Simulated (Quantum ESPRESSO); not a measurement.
The vibrational modes at Γ computed for BP, space group F-43m.

Method: DFT LDA, scalar-relativistic, plane waves, GBRV ultrasoft pseudopotentials (Quantum ESPRESSO 7.5). Settings: cutoff 40 Ry, 10×10×10 k-mesh, fixed occupations, acoustic sum rule “simple”. Semilocal functionals usually give gaps that are too small, and light masses that are too light along with them. Without spin–orbit coupling the valence top is threefold; the coupling would split off one band and change the heavy-hole masses.

Unit eigenvectors of the mass-weighted matrix after the sum rule; no LO-TO term. Modes at Γ, with each element's share of the kinetic energy:

| mode | frequency (cm⁻¹) | symmetry | B % | P % |
| --- | --- | --- | --- | --- |
| 1 | 0.0 | T_2 G_15 P_4 I+R | 26 | 74 |
| 2 | 0.0 | T_2 G_15 P_4 I+R | 26 | 74 |
| 3 | 0.0 | T_2 G_15 P_4 I+R | 26 | 74 |
| 4 | 796.2 | T_2 G_15 P_4 I+R | 74 | 26 |
| 5 | 796.2 | T_2 G_15 P_4 I+R | 74 | 26 |
| 6 | 796.2 | T_2 G_15 P_4 I+R | 74 | 26 |

Displacements in mode 5 (796.2 cm⁻¹), the largest set to 1:
```
B1   0.00  0.00  1.00
P2   0.00  0.00 -0.35
```

Question: What are the main numbers here, and why do they look so?

2 atoms give 6 modes, of which three are translations at zero and 3 are optical. In the optical mode the centre of mass rests, so B takes the share M(P)/(M(B) + M(P)) = 74 % of the kinetic energy. The highest mode in this list at Γ, 796.2 cm⁻¹, is mostly motion of B (74 % of the kinetic energy).

Wall times in the study that this comes from, which may hold more runs than are used here (LDA, BP, 2 atoms, cutoff 40 Ry), on shared hosts:

| program | run | k-mesh | dense mesh | hardware | runs | wall time |
| --- | --- | --- | --- | --- | --- | --- |
| Quantum ESPRESSO's pw.x | SCF | 6×6×6 | – | 4 MPI ranks of Arm Neoverse V2 | 1 | 1.2 s |
| Quantum ESPRESSO's pw.x | SCF | 10×10×10 | – | 4 MPI ranks of Arm Neoverse V2 | 1 | 2.3 s |
| Quantum ESPRESSO's pw.x | states at fixed density | 22×22×22 | 22×22×22 | 4 MPI ranks of Arm Neoverse V2 | 1 | 17 s |
| Quantum ESPRESSO's pw.x | bands at fixed density | – | – | 4 MPI ranks of Arm Neoverse V2 | 10 | 1 to 5.9 s each |
| Quantum ESPRESSO's pw.x | SCF | 8×8×8 | – | 4 MPI ranks of Arm Neoverse V2 | 4 | 1.7 to 2.4 s each |
| Quantum ESPRESSO's pw.x | relaxation of atoms | 8×8×8 | – | 4 MPI ranks of Arm Neoverse V2 | 2 | 4.7 to 5 s each |
| Quantum ESPRESSO's ph.x | phonons by linear response | 10×10×10 | – | 4 MPI ranks of Arm Neoverse V2 | 1 | 14 s |
| Quantum ESPRESSO's dynmat.x | zone-centre modes, IR and Raman | 10×10×10 | – | 1 thread of Arm Neoverse V2 | 2 | 0.47 s each |

Each time is that of one step. Some steps read the files of earlier runs, which need not all be listed here.

[Launcher and loader lines and one remark on files are left out of these logs.]

[Logs are printed without paths, hosts, clocks, repeated set-up lines and the standing remarks that a program may print on its own settings, such as how far it seeks lower states.]

[Hosts, paths, dates, database ids (printed as entryN), source tags and the programs' standing remarks are cut or masked in the printed files.]
